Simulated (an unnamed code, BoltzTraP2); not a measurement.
# Carriers in CrAgO2

Wanted: the gap, valleys, effective masses and constant-relaxation-time transport of CrAgO2.

Method: DFT PBEsol+U, scalar-relativistic, plane waves, PAW, in the unnamed code.

Most raw output is cut from this account.

## (1) Set-up

Symmetry: R-3m, No. 166, trigonal system. The conventional cell has a = 2.985 Å, b = 2.985 Å, c = 18.510 Å, α = 90.00°, β = 90.00°, γ = 120.00°. Nearest to Cr lie 6 O at 2.00 Å. Ag has 2 O at 2.07 Å nearest. Nearest to O lie 3 Cr at 2.00 Å and 1 Ag at 2.07 Å. Farther neighbours and most contacts between anions are not listed.

Coordinates:

```cif
data_structure
_symmetry_space_group_name_H-M 'R-3m:H'
_symmetry_Int_Tables_number 166
_cell_length_a 2.9850
_cell_length_b 2.9850
_cell_length_c 18.5100
_cell_angle_alpha 90.000
_cell_angle_beta 90.000
_cell_angle_gamma 120.000
_cell_volume 142.83
loop_
_atom_site_label
_atom_site_type_symbol
_atom_site_symmetry_multiplicity
_atom_site_Wyckoff_symbol
_atom_site_fract_x
_atom_site_fract_y
_atom_site_fract_z
_atom_site_occupancy
Cr1 Cr 3 b 0.66667 0.33333 0.83333 1
Ag1 Ag 3 a 0.00000 0.00000 0.00000 1
O1 O 6 c 0.33333 0.66667 0.77857 1
```

## (2) A first look on a coarse mesh

A cheap first run: it tells metal from semiconductor and sets the mesh and the occupations of what follows.

The input, input.yaml:

```yaml
crystal:
  lattice:
    - [1.4925, 0.861695, 6.17]
    - [-1.4925, 0.861695, 6.17]
    - [0.0, -1.723391, 6.17]
  atoms:
    - { symbol: Cr, position: [0.5, 0.5, 0.5], spin: 3.0 }
    - { symbol: Ag, position: [1.0, 0.0, 0.0] }
    - { symbol: O, position: [0.1119, 0.1119, 0.1119] }
    - { symbol: O, position: [0.8881, 0.8881, 0.8881] }
kpoints:
  mp_grid: { grid: [9, 9, 9] }
hamiltonian:
  xc: pbesol
  hubbard: { sites: [{ species: Cr, l: d, u_eff: 3.7 }] }
scf:
  occupations: { method: gaussian, width: 0.1 }
  lower_state_search: "off"
output:
  forces: true
  stress: true
  eigenvalues: true
  populations: true
magnetization:
  spin_polarized: true
```

Command:

```console
dft run input.yaml --threads 2 --pin off --max-ram 5120MiB --backend cpu --events-out ev --progress --plain --runs-dir out
```

Run time: 5 s. Hardware: 2 threads of AMD EPYC 9R45, shared host; peak memory 0.61 GiB.

This step gave:

* free energy: -11991.2652 eV
* magnetization: 3.000 μB
* absolute magnetization: 3.236 μB
* site moments: 2.496, 0.001409, -0.04580, -0.04580 μB
* pressure: -0.6473 GPa
* energy per atom: -2997.8163 eV
* volume per atom: 11.90 Å³
* gap by spin: 1.626, 1.940 eV
* VBM k: 0.1111, 0.4444, -0.3333
* CBM k: 0, 0, 0
* gap on the ground-state mesh: 1.606 eV
* direct gap on the ground-state mesh: 2.347 eV

Site moment by atom:

| atom | site moment (μB) |
| --- | --- |
| Cr1 | 2.50 |
| Ag2 | 0.00 |
| O3 | -0.05 |
| O4 | -0.05 |

Force by atom:

| atom | x (eV/Å) | y (eV/Å) | z (eV/Å) | size |
| --- | --- | --- | --- | --- |
| Cr1 | 0.000 | 0.000 | 0.000 | 0.000 |
| Ag2 | 0.000 | 0.000 | 0.000 | 0.000 |
| O3 | 0.000 | 0.000 | 0.303 | 0.303 |
| O4 | 0.000 | 0.000 | -0.303 | 0.303 |

The cell starts near rest (-0.6 GPa), and the mesh shows a gap of 1.61 eV.

## (3) Relaxing the structure

Gaps and masses hang on the geometry, which is therefore relaxed at this level first.

The input, input.yaml:

```yaml
crystal:
  lattice:
    - [1.4925, 0.861695, 6.17]
    - [-1.4925, 0.861695, 6.17]
    - [0.0, -1.723391, 6.17]
  atoms:
    - { symbol: Cr, position: [0.5, 0.5, 0.5], spin: 2.75 }
    - { symbol: Ag, position: [1.0, 0.0, 0.0] }
    - { symbol: O, position: [0.1119, 0.1119, 0.1119] }
    - { symbol: O, position: [0.8881, 0.8881, 0.8881] }
kpoints:
  mp_grid: { grid: [12, 12, 12] }
hamiltonian:
  xc: pbesol
  hubbard: { sites: [{ species: Cr, l: d, u_eff: 3.7 }] }
scf:
  occupations: { method: gaussian, width: 0.02 }
output:
  forces: true
  stress: true
  eigenvalues: true
  populations: true
  write_density: true
  write_potential: true
  elf: true
  volumetric_format: npy
magnetization:
  spin_polarized: true
relax:
  adjacent_minimum: "off"
  f_tol: 0.005
  max_steps: 80
  cell: { stress_tol: 0.05 }
```

The job ended after 52 s (2 threads; peak memory 0.97 GiB).

Step by step:

| step | energy less that of the first step (eV) | largest force component (eV/Å) | pressure (GPa) | volume (Å³) |
| --- | --- | --- | --- | --- |
| 1 | 0.0000 | 0.3031 | -0.65 | 47.61 |
| 2 | -0.0070 | 0.0540 | -0.56 | 47.83 |
| 3 | -0.0078 | 0.0091 | -0.05 | 47.70 |
| 4 | -0.0079 | 0.0020 | 0.01 | 47.69 |
| 5* | -0.0084 | 0.0020 | 0.03 | 47.69 |
| 6 | -0.0083 | 0.0003 | 0.00 | 47.70 |
| 7* | -0.0084 | 0.0003 | 0.00 | 47.70 |

Relaxation steps marked * repeat the geometry before them on a plane-wave basis chosen anew for their cell, so energy and pressure can jump there.

The run keeps the 12 symmetry operations that it works with, so distortions that break them were not tested.

| conventional cell, symmetrised | before | after | change |
| --- | --- | --- | --- |
| a (Å) | 2.985 | 3.001 | +0.5 % |
| b (Å) | 2.985 | 3.001 | +0.5 % |
| c (Å) | 18.510 | 18.351 | -0.9 % |
| volume (Å³/atom) | 11.90 | 11.93 | +0.2 % |

The atoms that moved most (Å, as changes of fractional coordinates times the final cell):

| atom | dx | dy | dz | length |
| --- | --- | --- | --- | --- |
| O3 | 0.000 | 0.000 | 0.018 | 0.018 |
| O4 | 0.000 | 0.000 | -0.018 | 0.018 |

The relaxed structure:

```xyz
4
Lattice="1.5004 0.8662 6.1172 -1.5004 0.8662 6.1172 0.0000 -1.7325 6.1171" Properties=species:S:1:pos:R:3 pbc="T T T"
Cr    0.0000    0.0000    9.1757
Ag    1.5004    0.8662    6.1172
O     0.0000    0.0000    2.0716
O     0.0000    0.0000   16.2799
```

This step gave:

| Property | Result |
| --- | --- |
| free energy | -11991.2736 eV |
| absolute magnetization | 3.235 μB |
| site moments | 2.490, 0.001674, -0.04532, -0.04532 μB |
| pressure | 0.002511 GPa |
| energy per atom | -2997.8184 eV |
| volume per atom | 11.93 Å³ |
| gap by spin | 1.621, 1.942 eV |
| VBM k | 0.1667, -0.5, -0.25 |
| CBM k | 0.08333, 0.4167, 0.4167 |
| gap on the ground-state mesh | 1.621 eV |
| direct gap on the ground-state mesh | 2.400 eV |

Spin density in the ac plane of the conventional cell at fractional y = 0.000, with atoms of Cr and Ag and O within 0.2 Å of it.

Ten even steps from '_' (-0.1 e/Å³) to '@' (3.0 e/Å³), each cell a mean:
```
____________________________
____________________________
____________________________
____________________________
____________________________
____________________________
____________________________
____________________________
____________________________
____________________________
..__________________________
@@##--..______________::==%%
##++::..______________..--++
____________________________
____________________________
____________________________
____________________________
____________________________
____________________________
____________________________
____________________________
____________________________
____________________________
____________________________
```
Columns run along a (3.0 Å), rows up along c (18.4 Å), edges of the conventional cell, whose origin can differ from the input's. Atoms in or near the plane, at fractional coordinates: Cr at (0.00, 0.50), Ag at (0.00, 0.00), O at (0.00, 0.11), O at (0.00, 0.89).

Valence density in the ac plane of the conventional cell at fractional y = 0.000, with atoms of Cr and Ag and O within 0.2 Å of it. It is the smooth field of the valence electrons, not physical close to the nuclei.

Values in e/Å³, 24 rows by 14 columns, each cell a mean:
```
10  8  5  2  1  0  0  0  0  0  1  3  6  9
 1  1  1  0  0  0  0  0  0  0  0  0  1  1
 6  5  3  1  1  0  0  0  0  0  1  2  4  6
 2  2  1  1  0  0  0  0  0  0  0  1  1  2
 0  0  0  0  0  0  1  1  1  0  0  0  0  0
 0  0  0  0  0  0  0  0  0  0  0  0  0  0
 0  0  0  0  0  0  0  0  0  0  0  0  0  0
 0  0  0  0  0  1  1  1  1  1  0  0  0  0
 0  0  0  0  0  0  1  1  1  0  0  0  0  0
 0  0  0  0  0  0  0  0  0  0  0  0  0  0
 1  0  0  0  0  0  0  0  0  0  0  0  0  0
13 10  5  2  1  0  0  0  0  0  1  2  6 11
 9  7  3  1  0  0  0  0  0  0  1  2  4  7
 0  0  0  0  0  0  0  0  0  0  0  0  0  0
 0  0  0  0  0  0  0  0  0  0  0  0  0  0
 0  0  0  0  0  1  1  1  1  1  0  0  0  0
 0  0  0  0  0  0  1  1  1  0  0  0  0  0
 0  0  0  0  0  0  0  0  0  0  0  0  0  0
 0  0  0  0  0  0  1  1  0  0  0  0  0  0
 0  0  0  0  0  0  1  1  1  0  0  0  0  0
 3  3  2  1  0  0  0  0  0  0  1  1  2  3
 5  5  3  1  0  0  0  0  0  0  1  1  3  5
 1  1  1  0  0  0  0  0  0  0  0  0  1  1
14 11  7  3  1  0  0  0  0  0  1  4  8 12
```
Columns run along a (3.0 Å), rows up along c (18.4 Å), edges of the conventional cell, whose origin can differ from the input's. Atoms in or near the plane, at fractional coordinates: Cr at (0.00, 0.50), Ag at (0.00, 0.00), O at (0.00, 0.11), O at (0.00, 0.89).

Electrostatic potential energy in the ac plane of the conventional cell at fractional y = 0.000, with atoms of Cr and Ag and O within 0.2 Å of it. With pseudopotentials it is smooth inside the atoms' cores, unlike the true potential.

Values in eV, 24 rows by 14 columns, each cell a mean:
```
-22 -20 -15  -6   4  11  14  14  13  10   2  -9 -16 -21
 -1   2   8  13  15  16  16  16  16  16  14  12   7   1
-29 -28 -20   2  13  14  14  14  14  14  12  -4 -22 -28
 -3  -1   4  10   9   5   2   0   2   6  10   9   3  -2
 15  15  14  13  10   7   4   3   5   8  11  13  14  15
 17  16  16  16  15  15  14  14  14  15  15  16  16  16
 16  16  16  16  15  14  14  14  14  14  15  16  16  16
 15  15  14  12   9   5   1   0   2   6  10  13  14  15
 15  15  14  13  10   7   4   3   5   8  11  13  15  15
 16  16  16  16  16  15  15  15  15  15  16  16  16  16
  3   5   8  11  13  14  15  15  14  14  13  10   7   4
-27 -27 -24 -14   1   9  12  13  12   9  -3 -17 -25 -27
-24 -23 -18  -8   4  10  13  14  13  10   1 -11 -19 -23
 10  10  12  14  15  15  15  15  15  15  14  13  12  10
 16  16  16  15  15  14  14  14  14  15  15  16  16  16
 15  15  14  12   9   5   1   0   2   6  10  13  14  15
 15  15  14  13  11   7   4   3   5   8  11  14  15  15
 17  17  16  16  16  15  15  15  15  15  16  16  16  17
 16  16  16  15  14  13  13  13  13  14  15  16  16  16
 15  14  13  12   9   5   1   0   2   6  10  12  14  14
-13 -10  -3   7  10   7   5   4   5   8  10   5  -5 -11
-26 -24 -15   4  14  15  15  15  15  15  13   0 -17 -25
  0   3   7  11  14  15  16  16  16  15  13  10   6   2
-26 -25 -20 -11   1  10  13  14  13   9  -2 -13 -21 -25
```
Columns run along a (3.0 Å; values clipped at the 3rd and 97th percentile), rows up along c (18.4 Å), edges of the conventional cell, whose origin can differ from the input's. Atoms in or near the plane, at fractional coordinates: Cr at (0.00, 0.50), Ag at (0.00, 0.00), O at (0.00, 0.11), O at (0.00, 0.89).

## (4) Tight relaxation

The runs that follow take small differences, which need a base closer to rest than an ordinary relaxation gives.

input.yaml, the sections that differ from step 3:

```yaml
crystal:
  lattice:
    - [1.5003693385, 0.8662384762, 6.1171500687]
    - [-1.5003693385, 0.8662384762, 6.1171500687]
    - [0.0, -1.7324774482, 6.1171499985]
  atoms:
    - { symbol: Cr, position: [0.5, 0.5, 0.5], spin: 2.74 }
    - { symbol: Ag, position: [1.0, 0.0, 0.0] }
    - { symbol: O, position: [0.11288397, 0.11288397, 0.11288397] }
    - { symbol: O, position: [0.88711603, 0.88711603, 0.88711603] }
output:
  forces: true
  stress: true
  eigenvalues: true
  populations: true
relax:
  adjacent_minimum: "off"
  f_tol: 0.001
  max_steps: 60
  cell: { stress_tol: 0.01 }
# kpoints, hamiltonian, scf, magnetization: as in step 3
```

Wall time 24 s (2 threads); peak memory 0.95 GiB.

Little changed from the start: no atom moved by 0.005 Å and no cell edge by 0.1 %.

This step gave:

| Quantity | Value |
| --- | --- |
| pressure | 0.002519 GPa |

## (5) Band mesh and path

Transport needs the bands over the whole zone. They are solved at fixed density on 18×18×18 points, with empty bands.

input.yaml, the sections that differ from step 4:

```yaml
kpoints:
  mp_grid: { grid: [12, 12, 12] }
  band_path:
    path:
      - [[0.0, 0.0, 0.0], [0.5, 0.5, 0.5], [0.81996474, 0.18003526, 0.5]]
      - [[0.5, -0.18003526, 0.18003526], [0.5, 0.0, 0.0], [0.0, 0.0, 0.0], [0.34001763, -0.34001763, 0.0]]
      - [[0.65998237, 0.0, 0.34001763], [0.5, 0.0, 0.5], [0.0, 0.0, 0.0]]
    npoints: 8
scf:
  occupations: { method: gaussian, width: 0.01 }
  n_extra_bands: 10
output:
  eigenvalues: true
  populations: true
  boltztrap: { nscf_kmesh: [18, 18, 18] }
checkpoint:
  read: start.run
  write: ck
  compress: false
  write_wavefunctions: false
  write_every: 100000
# crystal, hamiltonian, magnetization: as in step 4
# relax: removed
```

It took 19 s on 2 threads; peak memory 1.3 GiB; 37 s of CPU time.

Numbers from this step:

```yaml
free_energy: -11991.2737 eV
```

The electronic bands at the labelled points (eV, zero at the Fermi level of the run; # counts the bands kept):

| point | up #8 | up #9 | up #10 | up #11 | down #8 | down #9 | down #10 | down #11 |
| --- | --- | --- | --- | --- | --- | --- | --- | --- |
| Γ | -2.56 | -2.56 | -2.29 | 1.28 | -2.62 | -2.62 | 0.82 | 3.07 |
| halfway | -2.14 | -2.14 | -1.71 | 1.68 | -2.19 | -2.19 | 1.54 | 3.06 |
| T | -1.89 | -1.89 | -1.45 | 2.39 | -1.93 | -1.93 | 2.40 | 3.06 |
| halfway | -2.43 | -1.61 | -1.61 | 1.26 | -2.61 | -2.52 | 1.51 | 3.39 |
| H2 | -2.29 | -1.76 | -0.85 | 2.31 | -2.85 | -1.34 | 3.34 | 3.67 |
| jump to H0 | -2.29 | -1.76 | -0.85 | 2.31 | -2.85 | -1.34 | 3.34 | 3.67 |
| halfway | -2.38 | -1.60 | -1.08 | 2.27 | -2.97 | -1.23 | 2.60 | 3.64 |
| L | -2.52 | -1.92 | -1.14 | 2.03 | -2.68 | -1.12 | 1.78 | 3.17 |
| halfway | -2.19 | -1.95 | -1.74 | 1.66 | -2.81 | -2.77 | 1.50 | 2.94 |
| Γ | -2.56 | -2.56 | -2.29 | 1.28 | -2.62 | -2.62 | 0.82 | 3.07 |
| halfway | -2.26 | -1.93 | -1.48 | 1.48 | -2.91 | -2.70 | 1.63 | 3.30 |
| S0 | -2.32 | -1.71 | -0.88 | 2.32 | -2.84 | -1.34 | 3.33 | 3.68 |
| jump to S2 | -2.32 | -1.71 | -0.88 | 2.32 | -2.84 | -1.34 | 3.33 | 3.68 |
| halfway | -2.19 | -2.08 | -0.82 | 2.34 | -2.94 | -1.36 | 3.08 | 3.15 |
| F | -2.49 | -2.02 | -0.89 | 2.22 | -2.94 | -1.37 | 2.27 | 2.85 |
| halfway | -2.30 | -1.92 | -1.59 | 1.08 | -2.93 | -2.87 | 1.39 | 2.97 |
| Γ | -2.56 | -2.56 | -2.29 | 1.28 | -2.62 | -2.62 | 0.82 | 3.07 |

No band crosses the Fermi level on this path.

## (6) Locating the extrema

An extremum need not lie on a mesh point. Small steps around each candidate give slope and curvature, and a Newton step moves towards the true extremum.

input.yaml, the sections that differ from step 5:

```yaml
kpoints:
  mp_grid: { grid: [12, 12, 12] }
output:
  eigenvalues: true
  populations: true
  eigenstates:
    kpoints:
      - [0.055555556, 0.388888889, 0.388888889]
      - [0.071753064, 0.37269138, 0.388888889]
      - [0.06490719, 0.398240523, 0.370185615]
      - [0.121594355, 0.454927689, 0.454927688]
      - [0.073621528, 0.384048125, 0.375663677]
      - [0.06039632, 0.370822917, 0.4021141]
      - [0.113705407, 0.424132004, 0.435585371]
      - [0.020312441, 0.330739038, 0.342192406]
      [... 49 more points cut here ...]
# crystal, hamiltonian, scf, magnetization, checkpoint: as in step 5
```

Wall time 6.2 s (2 threads); peak memory 0.81 GiB.

The cell carries a net spin moment of 3.00 μB and an absolute one of 3.24 μB.

## (7) Search between mesh points

input.yaml, the sections that differ from step 6:

```yaml
output:
  eigenvalues: true
  populations: true
  eigenstates:
    kpoints:
      - [0.089992923, 0.411896467, 0.411896467]
      - [0.095392092, 0.406497297, 0.411896467]
      - [0.093110134, 0.415013678, 0.405662042]
      - [0.112005856, 0.4339094, 0.4339094]
      - [0.096014913, 0.410282879, 0.407488063]
      - [0.091606511, 0.405874476, 0.416304871]
      - [0.109376206, 0.423644172, 0.427461961]
      - [0.078245218, 0.392513183, 0.396330973]
      [... 49 more points cut here ...]
# crystal, kpoints, hamiltonian, scf, magnetization, checkpoint: as in step 6
```

Wall time 6 s (2 threads); peak memory 0.8 GiB.

The cell carries a net spin moment of 3.00 μB and an absolute one of 3.24 μB.

## (8) Curvature at the band edges

The curvature is taken from levels at small steps around each extremum, in 13 directions and at two step lengths.

input.yaml, the sections that differ from step 7:

```yaml
output:
  eigenvalues: true
  populations: true
  eigenstates:
    kpoints:
      - [0.089850304, 0.41188791, 0.41188791]
      - [0.091760634, 0.409977581, 0.41188791]
      - [0.090953233, 0.412990839, 0.409682052]
      - [0.097638901, 0.419676508, 0.419676508]
      - [0.091981, 0.411316992, 0.410328133]
      - [0.090421222, 0.409757215, 0.413447688]
      - [0.096708481, 0.416044473, 0.41739528]
      - [0.085693741, 0.405029733, 0.40638054]
      [... 204 more points cut here ...]
# crystal, kpoints, hamiltonian, scf, magnetization, checkpoint: as in step 7
```

The job ended after 9.4 s (2 threads; peak memory 0.8 GiB; 18 s of CPU time).

Numbers from this step:

| Property | Result |
| --- | --- |
| gap | 1.614 eV |
| least direct gap at the extrema | 2.364 eV |

Principal masses from central differences at 0.008 and 0.03 1/Å; none where several bands meet, where no mass tensor could be fitted or where the gap at the point is too small for a parabola; further search points (duplicates, points on the flank of a listed extremum, points without a mass tensor) are left out. Band extrema:

| band | point | k1 | k2 | k3 | valleys in the zone | degeneracy | E - E_VBM (eV) | direct gap there (eV) | m1 (m_e) | m2 (m_e) | m3 (m_e) | DOS mass of one valley (m_e) | conductivity mass (m_e) | non-parabolicity (1/eV) |
| --- | --- | --- | --- | --- | --- | --- | --- | --- | --- | --- | --- | --- | --- | --- |
| conduction | (0.09,0.41,0.41) | 0.0899 | 0.4119 | 0.4119 | 6 | 1 | 1.614 | 2.364 | 0.526 | 0.625 | 1.02 | 0.696 | 0.67 | - |
| conduction | Γ | 0 | 0 | 0 | 1 | 1 | 1.626 | 3.111 | 0.279 | 1.48 | 1.49 | 0.85 | 0.608 | - |
| valence | (-0.79,-0.5,-0.21) | 0.2112 | -0.5 | -0.2112 | 6 | 1 | 0 | 3.12 | - | - | - | - | - | - |

Cartesian directions of the cell. Directional masses, by row:

| band | point | branch from the edge | offset from the edge (eV) | m along 100 (m_e) | m along 010 (m_e) | m along 001 (m_e) | m along 110 (m_e) | m along 101 (m_e) | m along 011 (m_e) | m along 111 (m_e) |
| --- | --- | --- | --- | --- | --- | --- | --- | --- | --- | --- |
| conduction | (0.09,0.41,0.41) | 1 | 0 | 0.601 | 0.829 | 0.622 | 0.547 | 0.596 | 0.7 | 0.556 |
| conduction | Γ | 1 | 0 | 1.48 | 1.49 | 0.279 | 1.48 | 0.469 | 0.469 | 0.608 |
| valence | (-0.79,-0.5,-0.21) | 1 | 0 | 3.04 | 1.35 | 2.14 | 1.12 | 5.01 | 1.39 | 1.44 |

The refined gap is 1.614 eV, 7 meV under the value on the ground-state mesh, which misses an extremum.

(Part 1 of 2 ends here.)

[Launcher and loader lines and one remark on files are left out of these logs.]

[Logs are printed without paths, hosts, clocks, repeated set-up lines and the standing remarks that a program may print on its own settings, such as how far it seeks lower states.]

[Hosts, paths, dates, database ids (printed as entryN), source tags and the programs' standing remarks are cut or masked in the printed files.]
